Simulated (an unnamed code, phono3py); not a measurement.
# CaF2 (Fluorite, Fm-3m): solver, mesh and scattering choices in phono3py, part 4 of 5

Aim: with force constants in hand, see how mesh, solver, isotopes and boundaries change the conductivity of CaF2 (Fluorite).

Experimental results on record:
- thermal conductivity 9.76 W/m/K near room temperature (given in “Predicting the lattice thermal conductivity of solids by solving the Boltzmann transport equation: AFLOW - AAPL an automated, accurate and efficient framework”, 2017, arXiv:1611.05481)

phono3py 4.10.0; DFT LDA, scalar-relativistic, plane waves, PAW; phono3py on the unnamed code's force constants.

So far, κ at 300 K (W/m/K): step 2 (relaxation-time solution) 14.4; step 14 (boundary mean free path 100 micrometre) 14.4; step 15 (q-mesh of the transport sums 15×15×15, solver LBTE) 14.7; step 16 (solver RTA with coherences (SMM19)) 14.9; step 17 (delta function Gaussian, sigma 0.03 THz) 14.5.

## 18. Gaussian smearing, third order supercell 3×3×3, supercell 6×6×6 (run 2)

A Gaussian replaces the tetrahedron method for energy conservation; its width must match the mesh.

The input, phono3py.yaml:

```yaml
phono3py:
  version: "4.10.0"
  frequency_unit_conversion_factor: 15.633302
  symmetry_tolerance: 1.00000e-05

physical_unit:
  atomic_mass: "AMU"
  length: "angstrom"

space_group:
  type: "Fm-3m"
  number: 225
  Hall_symbol: "-F 4 2 3"

primitive_matrix:
- [  1.000000000000000,  0.000000000000000,  0.000000000000000 ]
- [  0.000000000000000,  1.000000000000000,  0.000000000000000 ]
- [  0.000000000000000,  0.000000000000000,  1.000000000000000 ]

supercell_matrix:
- [   3,   0,   0 ]
- [   0,   3,   0 ]
- [   0,   0,   3 ]

# [primitive_cell block left out]
unit_cell:
  lattice:
  - [     0.000000000000000,     2.662982347800000,     2.662982347800000 ] # a
  - [     2.662982347800000,     0.000000000000000,     2.662982347800000 ] # b
  - [     2.662982347800000,     2.662982347800000,     0.000000000000000 ] # c
  points:
  - symbol: Ca # 1
    coordinates: [  0.000000000000000,  0.000000000000000,  0.000000000000000 ]
    mass: 40.078000
    reduced_to: 1
  - symbol: F # 2
    coordinates: [  0.250000000000000,  0.250000000000000,  0.250000000000000 ]
    mass: 18.998403
    reduced_to: 2
  - symbol: F # 3
    coordinates: [  0.750000000000000,  0.750000000000000,  0.750000000000000 ]
    mass: 18.998403
    reduced_to: 3

# [supercell block left out]
phonon_supercell_matrix:
- [   6,   0,   0 ]
- [   0,   6,   0 ]
- [   0,   0,   6 ]

# [phonon_primitive_cell block left out]
# [phonon_supercell block left out]
nac:
  born_effective_charge:
  - # 1 (Ca)
    - [  2.380646488615054,  0.000000000000000,  0.000000000000000 ]
    - [  0.000000000000000,  2.380646488615054,  0.000000000000000 ]
    - [  0.000000000000000,  0.000000000000000,  2.380646488615054 ]
  - # 2 (F)
    - [ -1.190323244307527,  0.000000000000000,  0.000000000000000 ]
    - [  0.000000000000000, -1.190323244307527,  0.000000000000000 ]
    - [  0.000000000000000,  0.000000000000000, -1.190323244307527 ]
  - # 3 (F)
    - [ -1.190323244307527,  0.000000000000000,  0.000000000000000 ]
    - [  0.000000000000000, -1.190323244307527,  0.000000000000000 ]
    - [  0.000000000000000,  0.000000000000000, -1.190323244307527 ]
  dielectric_constant:
    - [  2.369497938659222,  0.000000000000000,  0.000000000000000 ]
    - [  0.000000000000000,  2.369497938659222,  0.000000000000000 ]
    - [  0.000000000000000,  0.000000000000000,  2.369497938659222 ]
  unit_conversion_factor: 14.399645
```

Launch:

```bash
> phono3py phono3py.yaml --mesh 21 21 21 --br --isotope --sigma 0.4 --ts 100 300 600
```

What it wrote:

```text
[banner, memory and clock lines left out]
Rust backend (phonors) using rayon (16 threads).
Running in phono3py.load mode.
Spglib version 2.8.0
----------------------------- General settings -----------------------------
Run mode: conductivity-RTA
HDF5 data compression filter: gzip
Crystal structure was read from "phono3py.yaml".
Supercell (dim): [3 3 3]
Phonon supercell (dim-fc2): [6 6 6]
Primitive matrix:
  [1. 0. 0.]
  [0. 1. 0.]
  [0. 0. 1.]
Spacegroup: Fm-3m (225)
Use -v option to watch primitive cell, unit cell, and supercell structures.
[...]
10.930   (  -0.000    1.725    1.767)    2.470
  11.689   (   0.000   -2.212   -0.310)    2.233
=================== End of collection of collisions ===================
----------- Thermal conductivity (W/m-k) for sigma=0.4 -----------
#  T(K)        xx         yy         zz         yz         xz         xy
  100.0      53.044     53.044     53.044      0.000     -0.000     -0.000
  300.0      13.947     13.947     13.947      0.000     -0.000     -0.000
  600.0       6.940      6.940      6.940      0.000     -0.000     -0.000

Thermal conductivity related properties and sigma 0.4
were written into "kappa-m212121-s0.4.hdf5".
Summary of calculation was written in "phono3py.yaml".
```

The job ended after 2.6 min (16 threads of Arm Neoverse N1, shared host; peak memory 0.43 GiB; 38 min of CPU time).

Numbers from this step:

| Quantity | Value |
| --- | --- |
| κ at 300 K | 13.95 W/m/K |
| κ xx, yy, zz at 300 K | 13.95, 13.95, 13.95 W/m/K |

W/m/K. Kappa, by row:

| T (K) | xx | yy | zz | yz | xz | xy |
| --- | --- | --- | --- | --- | --- | --- |
| 100 | 53.04 | 53.04 | 53.04 | 0 | 0 | 0 |
| 300 | 13.95 | 13.95 | 13.95 | 0 | 0 | 0 |
| 600 | 6.94 | 6.94 | 6.94 | 0 | 0 | 0 |

With a width of 0.4 THz κ at 300 K is 13.9 W/(m K), -3.4 % from the tetrahedron value; a width this large blurs energy conservation.

Between step 17 and this run (sigma 0.4 THz) the value for the κ at 300 K moves from 14.5 W/m/K to 13.9 W/m/K (-4 %).

## 19. Two-phonon phase space, third order supercell 3×3×3, supercell 6×6×6

The two-phonon density of states counts the channels open to a mode, without matrix elements.

phono3py.yaml is that of step 18.

Launch:

```bash
> phono3py phono3py.yaml --mesh 23 23 23 --jdos --gp 0 --num-freq-points 80
```

What it wrote:

```text
[banner, memory and clock lines left out]
Rust backend (phonors) using rayon (16 threads).
Running in phono3py.load mode.
Spglib version 2.8.0
----------------------------- General settings -----------------------------
Run mode: jdos
HDF5 data compression filter: gzip
Crystal structure was read from "phono3py.yaml".
Supercell (dim): [3 3 3]
Phonon supercell (dim-fc2): [6 6 6]
Primitive matrix:
  [1. 0. 0.]
  [0. 1. 0.]
  [0. 0. 1.]
Spacegroup: Fm-3m (225)
Use -v option to watch primitive cell, unit cell, and supercell structures.
NAC parameters were read from "phono3py.yaml".
fc3 was read from "fc3.hdf5".
fc2 was read from "fc2.hdf5".
----------------------------- Force constants ------------------------------
Max drift of fc3: -0.00000000 (xzx) -0.00000000 (xzx) -0.00000000 (xxz)
Max drift of fc2: -0.00000000 (zz) -0.00000000 (zz)
--------------------------- Calculation settings ---------------------------
Non-analytical term correction (NAC): True
NAC unit conversion factor:  14.39964
BZ integration: Tetrahedron-method
Cutoff frequency: 0.01
Number of frequency sampling points: 80
Mesh sampling: [ 23 23 23 ]
Generating grid system ... [ 23 23 23 ]
  PRB 50, 13035(R) (1994), PRB 55, 10355 (1997)
  G-cutoff distance: 1.24, Number of G-points: 307, Lambda: 0.20
--------------------------------- Joint DOS ---------------------------------
Running harmonic phonon calculations...
======================= Grid point 0 (1/1) =======================
q-point: ( 0.00  0.00  0.00)
Number of triplets: 364
Frequency
  -0.000
   0.000
   0.000
   8.321
   8.321
   8.321
  10.162
  10.162
  10.162
Tetrahedron method is used.
Calculations at 80 frequency points are divided into 8 batches.
1/8: [ 1  2  3  4  5  6  7  8  9 10]
2/8: [11 12 13 14 15 16 17 18 19 20]
3/8: [21 22 23 24 25 26 27 28 29 30]
4/8: [31 32 33 34 35 36 37 38 39 40]
5/8: [41 42 43 44 45 46 47 48 49 50]
6/8: [51 52 53 54 55 56 57 58 59 60]
7/8: [61 62 63 64 65 66 67 68 69 70]
8/8: [71 72 73 74 75 76 77 78 79 80]
JDOS is written into "jdos-m232323-g0.dat".
```

The job ended after 7.4 s (16 threads; peak memory 0.43 GiB; 11 s of CPU time).

Joint density of states at Gamma against frequency; read off at these points:

```
frequency (THz)  absorption class (1/THz)  decay class (1/THz)
            0.0                         0                    0
            0.4                      14.2               6.7e-4
            1.0                      13.2              0.00450
            1.8                      13.7               0.0196
            2.0                      13.2               0.0252
            3.0                      12.9               0.0591
            4.0                      9.61                0.107
            5.0                      7.72                0.172
            6.0                      5.35                0.261
            7.0                      2.54                0.383
            8.0                      1.16                0.567
            9.0                     0.625                0.968
           10.0                     0.343                 1.46
           11.0                     0.231                 3.44
           12.0                     0.139                 6.17
           13.0                    0.0626                 6.66
           14.0                   0.00437                 7.00
           15.0                         0                 7.28
           16.0                         0                 7.92
           17.0                         0                 9.80
           18.0                         0                 9.04
           19.0                         0                 5.56
           20.0                         0                 4.90
           21.0                         0                 3.81
           22.0                         0                 2.14
           23.0                         0                 1.39
           24.0                         0                0.904
           25.0                         0                0.160
           26.0                         0                0.115
           27.0                         0               0.0863
           28.0                         0               0.0596
           29.0                         0               0.0183
```

The joint density of states at Gamma (absorption class) has its highest peak at 0.37 THz.

## 20. Without the dipole term, third order supercell 3×3×3, supercell 6×6×6

Dropping the dipole term tests how much its part of the interpolation matters for κ.

phono3py.yaml is that of step 19.

Launch:

```bash
> phono3py phono3py.yaml --mesh 21 21 21 --br --isotope --nonac --ts 100 300 600
```

What it wrote:

```text
Rust backend (phonors) using rayon (16 threads).
Running in phono3py.load mode.
Spglib version 2.8.0
----------------------------- General settings -----------------------------
Run mode: conductivity-RTA
HDF5 data compression filter: gzip
Crystal structure was read from "phono3py.yaml".
Supercell (dim): [3 3 3]
Phonon supercell (dim-fc2): [6 6 6]
Primitive matrix:
  [1. 0. 0.]
  [0. 1. 0.]
  [0. 0. 1.]
Spacegroup: Fm-3m (225)
Use -v option to watch primitive cell, unit cell, and supercell structures.
fc3 was read from "fc3.hdf5".
fc2 was read from "fc2.hdf5".
----------------------------- Force constants ------------------------------
Max drift of fc3: -0.00000000 (xzx) -0.00000000 (xzx) -0.00000000 (xxz)
Max drift of fc2: -0.00000000 (zz) -0.00000000 (zz)
--------------------------- Calculation settings ---------------------------
BZ integration: Tetrahedron-method
Temperature:  100.0  300.0  600.0
Cutoff frequency: 0.01
Mesh sampling: [ 21 21 21 ]
Generating grid system ... [ 21 21 21 ]
fc3-r2q-transformation over three atoms: True
--------------------------- Phonon calculations ----------------------------
Running harmonic phonon calculations...
-------------------- Lattice thermal conductivity (RTA) --------------------
Running heat capacity calculations...
Running velocity calculations...
Running isotope scattering calculations with tetrahedron method...
======================= Grid point 0 (1/286) =======================
q-point: ( 0.00  0.00  0.00)
Boundary mean free path (millimeter): 1000.000
Mass variance parameters: 2.98e-04 0.00e+00 0.00e+00
Number of triplets: 286
Frequency     group velocity (x, y, z)     |gv|
  -0.000   (   0.000    0.000    0.000)    0.000
   0.000   (   0.000    0.000    0.000)    0.000
   0.000   (   0.000    0.000    0.000)    0.000
   8.321   (   0.000    0.000    0.000)    0.000
   8.321   (   0.000    0.000    0.000)    0.000
   8.321   (   0.000    0.000    0.000)    0.000
  10.162   (   0.000    0.000    0.000)    0.000
  10.162   (   0.000    0.000    0.000)    0.000
  10.162   (   0.000    0.000    0.000)    0.000
======================= Grid point 1 (2/286) =======================
q-point: ( 0.05  0.00  0.00)
Boundary mean free path (millimeter): 1000.000
Mass variance parameters: 2.98e-04 0.00e+00 0.00e+00
Number of triplets: 891
Frequency     group velocity (x, y, z)     |gv|
   0.625   ( -23.079   23.079   23.079)   39.973
   0.625   ( -23.079   23.079   23.079)   39.973
   1.031   ( -38.344   38.344   38.344)   66.413
   8.339   (  -1.199    1.199    1.199)    2.077
   8.339   (  -1.199    1.199    1.199)    2.077
   9.367   ( -67.030   67.030   67.030)  116.099
  10.149   (   1.006   -1.006   -1.006)    1.743
[...]
[283 grid points left out]
======================= Grid point 2458 (286/286) =======================
q-point: ( 0.71  0.48  0.24)
Boundary mean free path (millimeter): 1000.000
Mass variance parameters: 2.98e-04 0.00e+00 0.00e+00
Number of triplets: 2431
Frequency     group velocity (x, y, z)     |gv|
[...]
5.633   (   0.000   -0.387   -1.905)    1.944
   6.154   (  -0.000    0.853    8.391)    8.434
   7.752   (  -0.000   27.015    0.061)   27.015
   7.993   (   0.000  -15.982   -7.822)   17.793
   8.768   (   0.000   18.713    1.535)   18.776
   8.983   (   0.000  -27.295    1.008)   27.313
  10.916   (  -0.000    1.707    1.639)    2.367
  11.665   (   0.000   -2.827   -0.685)    2.909
=================== End of collection of collisions ===================
----------- Thermal conductivity (W/m-k) with tetrahedron method -----------
#  T(K)        xx         yy         zz         yz         xz         xy
  100.0      55.354     55.354     55.354      0.000     -0.000     -0.000
  300.0      14.637     14.637     14.637      0.000     -0.000     -0.000
  600.0       7.308      7.308      7.308      0.000     -0.000     -0.000

Thermal conductivity related properties were written into
"kappa-m212121.hdf5".
Summary of calculation was written in "phono3py.yaml".
```

Wall time 2.7 min (16 threads); peak memory 0.43 GiB; 39 min of CPU time.

Numbers from this step:

- κ at 300 K: 14.64 W/m/K
- κ xx, yy, zz at 300 K: 14.64, 14.64, 14.64 W/m/K

W/m/K. Kappa, by row:

```
T (K)     xx     yy     zz  yz  xz  xy
  100  55.35  55.35  55.35   0   0   0
  300  14.64  14.64  14.64   0   0   0
  600  7.308  7.308  7.308   0   0   0
```

κ at 300 K goes from 14.4 to 14.6 W/(m K). Only the interpolation between the solved wavevectors changes, and the fewer these are, the more it matters.

## 21. A changed mass, third order supercell 3×3×3, supercell 6×6×6

Changing one mass at fixed force constants separates the effect of mass from that of bonding.

phono3py.yaml is that of step 20.

Launch:

```bash
> phono3py phono3py.yaml --mesh 21 21 21 --br --mass 40.078 56.995 56.995 --ts 100 300 600
```

What it wrote:

```text
[banner, memory and clock lines left out]
Rust backend (phonors) using rayon (16 threads).
Running in phono3py.load mode.
Spglib version 2.8.0
----------------------------- General settings -----------------------------
Run mode: conductivity-RTA
HDF5 data compression filter: gzip
Crystal structure was read from "phono3py.yaml".
Supercell (dim): [3 3 3]
Phonon supercell (dim-fc2): [6 6 6]
Primitive matrix:
  [1. 0. 0.]
  [0. 1. 0.]
  [0. 0. 1.]
Spacegroup: Fm-3m (225)
Use -v option to watch primitive cell, unit cell, and supercell structures.
NAC parameters were read from "phono3py.yaml".
fc3 was read from "fc3.hdf5".
fc2 was read from "fc2.hdf5".
----------------------------- Force constants ------------------------------
Max drift of fc3: -0.00000000 (xzx) -0.00000000 (xzx) -0.00000000 (xxz)
Max drift of fc2: -0.00000000 (zz) -0.00000000 (zz)
--------------------------- Calculation settings ---------------------------
Non-analytical term correction (NAC): True
NAC unit conversion factor:  14.39964
BZ integration: Tetrahedron-method
Temperature:  100.0  300.0  600.0
Cutoff frequency: 0.01
Mesh sampling: [ 21 21 21 ]
Generating grid system ... [ 21 21 21 ]
fc3-r2q-transformation over three atoms: True
--------------------------- Phonon calculations ----------------------------
  PRB 50, 13035(R) (1994), PRB 55, 10355 (1997)
  G-cutoff distance: 1.24, Number of G-points: 307, Lambda: 0.20
Running harmonic phonon calculations...
-------------------- Lattice thermal conductivity (RTA) --------------------
Running heat capacity calculations...
Running velocity calculations...
======================= Grid point 0 (1/286) =======================
q-point: ( 0.00  0.00  0.00)
Boundary mean free path (millimeter): 1000.000
Number of triplets: 286
Frequency     group velocity (x, y, z)     |gv|
  -0.000   (   0.000    0.000    0.000)    0.000
   0.000   (   0.000    0.000    0.000)    0.000
   0.000   (   0.000    0.000    0.000)    0.000
   5.867   (   0.000    0.000    0.000)    0.000
   5.867   (   0.000    0.000    0.000)    0.000
   5.867   (   0.000    0.000    0.000)    0.000
   6.748   (   0.000    0.000    0.000)    0.000
   6.748   (   0.000    0.000    0.000)    0.000
   6.748   (   0.000    0.000    0.000)    0.000
======================= Grid point 1 (2/286) =======================
q-point: ( 0.05  0.00  0.00)
Boundary mean free path (millimeter): 1000.000
Number of triplets: 891
Frequency     group velocity (x, y, z)     |gv|
   0.441   ( -16.368   16.368   16.368)   28.350
   0.441   ( -16.368   16.368   16.368)   28.350
   0.735   ( -27.318   27.318   27.318)   47.316
   5.851   (   1.123   -1.123   -1.123)    1.944
   5.851   (   1.123   -1.123   -1.123)    1.944
   5.858   (   0.657   -0.657   -0.657)    1.139
   6.754   (  -0.368    0.368    0.368)    0.637
[...]
[283 grid points left out]
======================= Grid point 2458 (286/286) =======================
q-point: ( 0.71  0.48  0.24)
Boundary mean free path (millimeter): 1000.000
Number of triplets: 2431
Frequency     group velocity (x, y, z)     |gv|
[...]
3.247   (  -0.000   -0.584   -1.573)    1.678
   4.797   (   0.000   16.379    6.946)   17.791
   4.972   (  -0.000  -14.850    0.115)   14.850
   5.486   (   0.000    1.846   -4.847)    5.187
   6.727   (  -0.000   -0.489    4.576)    4.602
   7.123   (   0.000    0.041    1.148)    1.148
   8.096   (  -0.000   27.135    2.221)   27.225
   8.382   (   0.000  -28.345   -5.726)   28.918
=================== End of collection of collisions ===================
----------- Thermal conductivity (W/m-k) with tetrahedron method -----------
#  T(K)        xx         yy         zz         yz         xz         xy
  100.0      34.411     34.411     34.411      0.000     -0.000     -0.000
  300.0       9.364      9.364      9.364      0.000     -0.000     -0.000
  600.0       4.595      4.595      4.595      0.000     -0.000     -0.000

Thermal conductivity related properties were written into
"kappa-m212121.hdf5".
Summary of calculation was written in "phono3py.yaml".
```

It took 2.5 min on 16 threads; peak memory 0.43 GiB.

This step gave:

| Property | Result |
| --- | --- |
| κ at 300 K | 9.364 W/m/K |
| κ xx, yy, zz at 300 K | 9.364, 9.364, 9.364 W/m/K |

W/m/K. Kappa, by row:

```
T (K)     xx     yy     zz  yz  xz  xy
  100  34.41  34.41  34.41   0   0   0
  300  9.364  9.364  9.364   0   0   0
  600  4.595  4.595  4.595   0   0   0
```

Without isotope scattering in either run, κ at 300 K goes from 14.6 to 9.36 W/(m K).

(Part 4 of 5 ends here.)

[Logs are printed without paths, hosts, clocks, repeated set-up lines and the standing remarks that a program may print on its own settings, such as how far it seeks lower states.]

[Hosts, paths, dates, database ids (printed as entryN), source tags and the programs' standing remarks are cut or masked in the printed files.]

[A step with changed settings may run another functional than the one named; its input shows which.]
